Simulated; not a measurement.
# Collinear magnetic orders of BaCr2As2

A self-consistent run ends on one state, which hangs on the start. Several orders of BaCr2As2 are therefore started and their energies compared.

Method: PBEsol; plane-wave spin-polarised DFT, collinear, default PAW files, self-consistent single point.

**Measured values to reproduce.**

For BaCr2As2, ThCr2Si2 type tetragonal (polycrystalline, instrument E9, 2 K), “Antiferromagnetic structure and electronic properties of BaCr2As2 and BaCrFeAs2” (2017, arxiv:1701.03127) gives, by powder neutron diffraction: moment (ordered moment per Cr, G-type AFM) 1.88 ± 0.02 μB [E9 instrument value, called more reliable; E2 data give 1.80(2) muB].

Report form: the programs' logs are mostly left out.

In doubt: warnings of the run leave room for a lower electronic state (steps 2, 3, 5), so energies may not be the lowest and differences between runs may mislead; couplings from runs with rigid moments are approximate, which bears on exchange couplings and what follows from them.

## 1. The structure

It takes space group I4/mmm (No. 139, tetragonal). Conventional cell: a = 4.130 Å, b = 4.130 Å, c = 12.993 Å, α = 90.00°, β = 90.00°, γ = 90.00°. Nearest to Ba lie 8 As at 3.50 Å and 8 Cr at 3.85 Å. Cr has 4 As at 2.45 Å and 4 Cr at 2.92 Å and 4 Ba at 3.85 Å nearest. Nearest to As lie 4 Cr at 2.45 Å and 4 Ba at 3.50 Å. Farther neighbours are not listed.

Structure file:

```cif
data_structure
_symmetry_space_group_name_H-M 'I4/mmm'
_symmetry_Int_Tables_number 139
_cell_length_a 4.1302
_cell_length_b 4.1302
_cell_length_c 12.9934
_cell_angle_alpha 90.000
_cell_angle_beta 90.000
_cell_angle_gamma 90.000
_cell_volume 221.65
loop_
_atom_site_label
_atom_site_type_symbol
_atom_site_symmetry_multiplicity
_atom_site_Wyckoff_symbol
_atom_site_fract_x
_atom_site_fract_y
_atom_site_fract_z
_atom_site_occupancy
Ba1 Ba 2 a 0.00000 0.00000 0.00000 1
Cr1 Cr 4 d 0.00000 0.50000 0.25000 1
As1 As 4 e 0.00000 0.00000 0.35179 1
```

## 2. Start 1: ferro ++

The density is converged from the given moments; the state reached depends on that start.

All moments start parallel, the simplest order.

input.yaml

```yaml
crystal:
  lattice:
    - [-2.065104, 2.065104, 6.496691]
    - [2.065104, -2.065104, 6.496691]
    - [2.065104, 2.065104, -6.496691]
  atoms:
    - { symbol: Ba, position: [0.0, 0.0, 0.0] }
    - { symbol: Cr, position: [0.75, 0.25, 0.5], spin: 2.5 }
    - { symbol: Cr, position: [0.25, 0.75, 0.5], spin: 2.5 }
    - { symbol: As, position: [0.351788, 0.351788, 0.0] }
    - { symbol: As, position: [0.648212, 0.648212, 0.0] }
magnetization:
  spin_polarized: true
kpoints:
  mp_grid: { grid: [12, 12, 12] }
hamiltonian:
  xc: pbesol
scf:
  occupations: { method: fermi_dirac, width: 0.1 }
checkpoint:
  write: ground.run
  compress: false
  write_wavefunctions: false
  write_every: 100000
output:
  write_density: true
  write_potential: true
  elf: true
  volumetric_format: npy
```

Command:

```
$ dft run input.yaml --threads 4 --pin off --max-ram 8192MiB --backend cpu --events-out ev --progress --plain --runs-dir out
```

Run time: 47 s. Hardware: 4 threads of Arm Neoverse V2, shared host; peak memory 1.3 GiB.

Site moment by atom:

```tsv
atom	site moment (μB)
Ba1	0.00
Cr2	2.14
Cr3	2.14
As4	-0.07
As5	-0.07
```

The run ends ferromagnetic, with moments up to 2.14 μB.

Spin density in the ac plane of the conventional cell at fractional y = 0.000, with atoms of Ba and Cr and As within 0.2 Å of it.

Ten even steps from '_' (0.0 e/Å³) to '@' (2.6 e/Å³), each cell a mean:
```
____________________________
____________________________
____________________________
____________________________
____________..::..__________
________..--##@@++::________
__________::++##==..________
____________....____________
____________________________
____________________________
____________________________
____________________________
____________________________
____________________________
____________________________
____________________________
____________..::..__________
________..--##@@++::________
__________::++##==..________
____________....____________
____________________________
____________________________
____________________________
____________________________
```
Columns run along a (4.1 Å), rows up along c (13.0 Å), edges of the conventional cell, whose origin can differ from the input's. Atoms in or near the plane, at fractional coordinates: Ba at (0.00, 0.00), Cr at (0.50, 0.75), Cr at (0.50, 0.25), As at (0.00, 0.35), As at (0.00, 0.65).

Valence density in the ac plane of the conventional cell at fractional y = 0.000, with atoms of Ba and Cr and As within 0.2 Å of it. It is the smooth field of the valence electrons, not physical close to the nuclei.

Ten steps, logarithmic in the rise over the least value, from '_' (0 e/Å³) to '@' (26 e/Å³), each cell a mean:
```
------::..__________::------
----::..______________..::--
____________________________
____________________________
________..--==++--::________
______..--**%%@@##++::..____
::::....--++##%%##==::..::::
%%**--::..::::--::..::::++##
@@%%==::..________....--**@@
++==::..____________..::--++
......__________________....
____________________________
____________________________
::....________________....::
##**--....__________..::==**
@@%%++::....____......--**@@
**==--::::--==++==::::::--++
........--**%%@@##++::......
______..::++##%%##==..______
__________..::--::..________
____________________________
....____________________....
----::..____________..::----
::------..__________::----::
```
Columns run along a (4.1 Å), rows up along c (13.0 Å), edges of the conventional cell, whose origin can differ from the input's. Atoms in or near the plane, at fractional coordinates: Ba at (0.00, 0.00), Cr at (0.50, 0.75), Cr at (0.50, 0.25), As at (0.00, 0.35), As at (0.00, 0.65).

ELF in the ac plane of the conventional cell at fractional y = 0.000, with atoms of Ba and Cr and As within 0.2 Å of it. It is the smooth field of the valence electrons, not physical close to the nuclei.

Ten even steps from '0' (0.02) to '9' (0.87), each cell a mean:
```
36995100027984
98741000003688
32100111110123
01111111111110
22211244321122
44312699841234
66532588742466
34664222235653
23676421357752
66776321257776
77753100024677
33210000001223
44321000001344
77764210135777
45776421357765
13676321257742
45653344324664
55422699842355
33212588741133
11111122211111
00011111111100
54310011100245
89862000014798
14896100038972
```
Columns run along a (4.1 Å), rows up along c (13.0 Å), edges of the conventional cell, whose origin can differ from the input's. Atoms in or near the plane, at fractional coordinates: Ba at (0.00, 0.00), Cr at (0.50, 0.75), Cr at (0.50, 0.25), As at (0.00, 0.35), As at (0.00, 0.65).

## 3. Start 2: antiferro +−

Opposed moments come next; the k mesh has the same density, so that energies compare.

input.yaml, the sections that differ from step 2:

```yaml
crystal:
  lattice:
    - [-2.065104, 2.065104, 6.496691]
    - [2.065104, -2.065104, 6.496691]
    - [2.065104, 2.065104, -6.496691]
  atoms:
    - { symbol: Ba, position: [0.0, 0.0, 0.0] }
    - { symbol: Cr, position: [0.75, 0.25, 0.5], spin: 2.5 }
    - { symbol: Cr, position: [0.25, 0.75, 0.5], spin: -2.5 }
    - { symbol: As, position: [0.351788, 0.351788, 0.0] }
    - { symbol: As, position: [0.648212, 0.648212, 0.0] }
# magnetization, kpoints, hamiltonian, scf, checkpoint: as in step 2
# output: removed
```

The job ended after 55 s (4 threads; peak memory 1.3 GiB; 3.6 min of CPU time).

Site moment by atom:

```tsv
atom	site moment (μB)
Ba1	0.00
Cr2	2.40
Cr3	-2.40
As4	0.00
As5	0.00
```

The run ends antiferromagnetic, with moments up to 2.40 μB, 25.1 meV an atom below the first run in free energy.

## 4. Order 3, typed as antiferro q=(1/2,1/2,1/2) +−−+

Wavevectors q are in fractions of the reciprocal vectors of the first cell as typed.

This order needs a doubled cell of 10 atoms.

input.yaml, the sections that differ from step 3:

```yaml
crystal:
  lattice:
    - [-4.130208, 4.130208, 12.993382]
    - [0.0, 0.0, 12.993382]
    - [0.0, 4.130208, 0.0]
  atoms:
    - { symbol: Ba, position: [0.0, 0.0, 0.0] }
    - { symbol: Ba, position: [0.5, 0.0, 0.0] }
    - { symbol: Cr, position: [0.0, 0.25, 0.5], spin: 2.5 }
    - { symbol: Cr, position: [0.5, 0.25, 0.5], spin: -2.5 }
    - { symbol: Cr, position: [0.5, 0.75, 0.5], spin: -2.5 }
    - { symbol: Cr, position: [0.0, 0.75, 0.5], spin: 2.5 }
    - { symbol: As, position: [0.0, 0.351788, 0.0] }
    - { symbol: As, position: [0.5, 0.351788, 0.0] }
    - { symbol: As, position: [0.0, 0.648212, 0.0] }
    - { symbol: As, position: [0.5, 0.648212, 0.0] }
kpoints:
  mp_grid: { grid: [6, 12, 12] }
# magnetization, hamiltonian, scf, checkpoint: as in step 3
```

Wall time 75 s (4 threads); peak memory 2.4 GiB.

Site moment by atom:

```tsv
atom	site moment (μB)
Ba1	0.00
Ba2	0.00
Cr3	2.43
Cr4	-2.43
Cr5	-2.43
Cr6	2.43
As7	0.00
As8	0.00
As9	0.00
As10	0.00
```

The run ends antiferromagnetic, with moments up to 2.43 μB, 32.7 meV an atom below the first run in free energy.

## 5. Start 4: antiferro q=(0,0,1/2) +−−+

The cell is doubled to 10 atoms to hold this order.

This run holds the same structure in another cell (a 14.246 → 7.123 Å, b 12.993 → 7.123 Å, c 4.130 → 14.246 Å, α 90.0 → 146.3°, β 73.1 → 146.3°, γ 24.2 → 48.4°).

input.yaml, the sections that differ from step 4:

```yaml
crystal:
  lattice:
    - [-2.065104, 2.065104, 6.496691]
    - [2.065104, -2.065104, 6.496691]
    - [4.130208, 4.130208, -12.993382]
  atoms:
    - { symbol: Ba, position: [0.0, 0.0, 0.0] }
    - { symbol: Ba, position: [0.0, 0.0, 0.5] }
    - { symbol: Cr, position: [0.75, 0.25, 0.25], spin: 2.5 }
    - { symbol: Cr, position: [0.75, 0.25, 0.75], spin: -2.5 }
    - { symbol: Cr, position: [0.25, 0.75, 0.25], spin: -2.5 }
    - { symbol: Cr, position: [0.25, 0.75, 0.75], spin: 2.5 }
    - { symbol: As, position: [0.351788, 0.351788, 0.0] }
    - { symbol: As, position: [0.351788, 0.351788, 0.5] }
    - { symbol: As, position: [0.648212, 0.648212, 0.0] }
    - { symbol: As, position: [0.648212, 0.648212, 0.5] }
kpoints:
  mp_grid: { grid: [12, 12, 6] }
# magnetization, hamiltonian, scf, checkpoint: as in step 4
```

Elapsed: 2 min, on 4 threads; peak memory 3.3 GiB; 7.8 min of CPU time.

The run ends antiferromagnetic, with moments up to 2.20 μB, 44.4 meV an atom above the first run in free energy.

## 6. Energies of the orders

Lowest of the starts tried; no proof of the ground state. Ranking, by row:

```tsv
typed order	final state	order kept	energy over the lowest (meV an atom)	energy (meV a magnetic atom)	largest moment (μB)	net moment (μB a cell)	atoms
antiferro q=(1/2,1/2,1/2) +--+	antiferromagnetic	yes	0	0	2.427	0	10
antiferro +-	antiferromagnetic	yes	7.614	19.04	2.397	0	5
ferro ++	ferromagnetic	yes	32.69	81.72	2.139	4.687	5
antiferro q=(0,0,1/2) +--+	antiferromagnetic	yes	77.04	192.6	2.2	0	10
```

## 7. Against a Heisenberg model

Couplings from a run on the lowest state (rigid moments), the nearest shells, then any above a tenth of the largest J:

```tsv
pair	distance (Å)	mean J (meV)	range within the shell (meV)
Cr–Cr	2.92	-4.15	0
Cr–Cr	4.13	26.1	0
Cr–Cr	5.84	-3.75	0
Cr–Cr	6.50	1.81	0
Cr–Cr	6.53	-0.207	0
Cr–Cr	7.12	-0.606	0
Cr–Cr	7.70	0.236	0.29
Cr–Cr	8.26	-0.967	0
```

With E = −Σ J e·e over ordered pairs, summed pair by pair out to 10.53 Å, the orders cost (meV a magnetic atom):

```tsv
typed order	self-consistent	from the couplings
antiferro q=(1/2,1/2,1/2) +--+	0.0	0.0
antiferro +-	19.0	16.2
ferro ++	81.7	55.6
antiferro q=(0,0,1/2) +--+	192.6	237.5
```

## 8. What came out

- lowest state found: antiferromagnetic (typed antiferro q=(1/2,1/2,1/2) +−−+)
- largest site moment in that state: 2.43 μB
- net moment a cell in that state: 0 μB
- next state: antiferromagnetic, 19.0 meV a magnetic atom higher

In words: Of the runs that finished, the antiferromagnetic state from the start «antiferro q=(1/2,1/2,1/2) +−−+» lies lowest, with moments up to 2.43 μB, 19 meV a magnetic atom below the next, another antiferromagnetic state. The couplings rank the orders as the self-consistent runs do; the largest miss is 44.9 meV, on an order at 193 meV. These are free energies at a smearing of 0.1 eV; extrapolated to zero width the step to the next state is 24.6 meV a magnetic atom.

Caveats: Only free energies at a smearing of 0.1 eV are compared; with states at the Fermi level the differences shift at zero width. Only 4 distinct collinear end states were compared; further patterns, canted and longer-period orders are not in the ranking. Computed site moments are spin alone, inside a sphere; measured ones hold the orbital part as well. The cell is a computed entry of a database, at its computed volume; whether it is the phase that this substance takes at low temperature was not checked, so the results belong to this structure alone.

Computed beside measured:

| quantity | measured | PBEsol |
| --- | --- | --- |
| moment (Cr) (μB) | 1.88 | 2.43 (+29.1 %) |

Measured values from arxiv:1701.03127 (2017).

How well it matches: The moment is off by +29.1 %. No cell relaxation is part of this session.

[Logs and program files are shortened in this print: banners, set-up blocks, solver, clock and traceback lines can be left out without a mark of their own.]

[Logs are printed without paths, hosts, clocks, repeated set-up lines and the standing remarks that a program may print on its own settings, such as how far it seeks lower states.]

[Hosts, paths, dates, database ids (printed as entryN), source tags and the programs' standing remarks are cut or masked in the printed files.]

[Where a cell is said to come from a database of computed structures, the database is the Materials Project.]
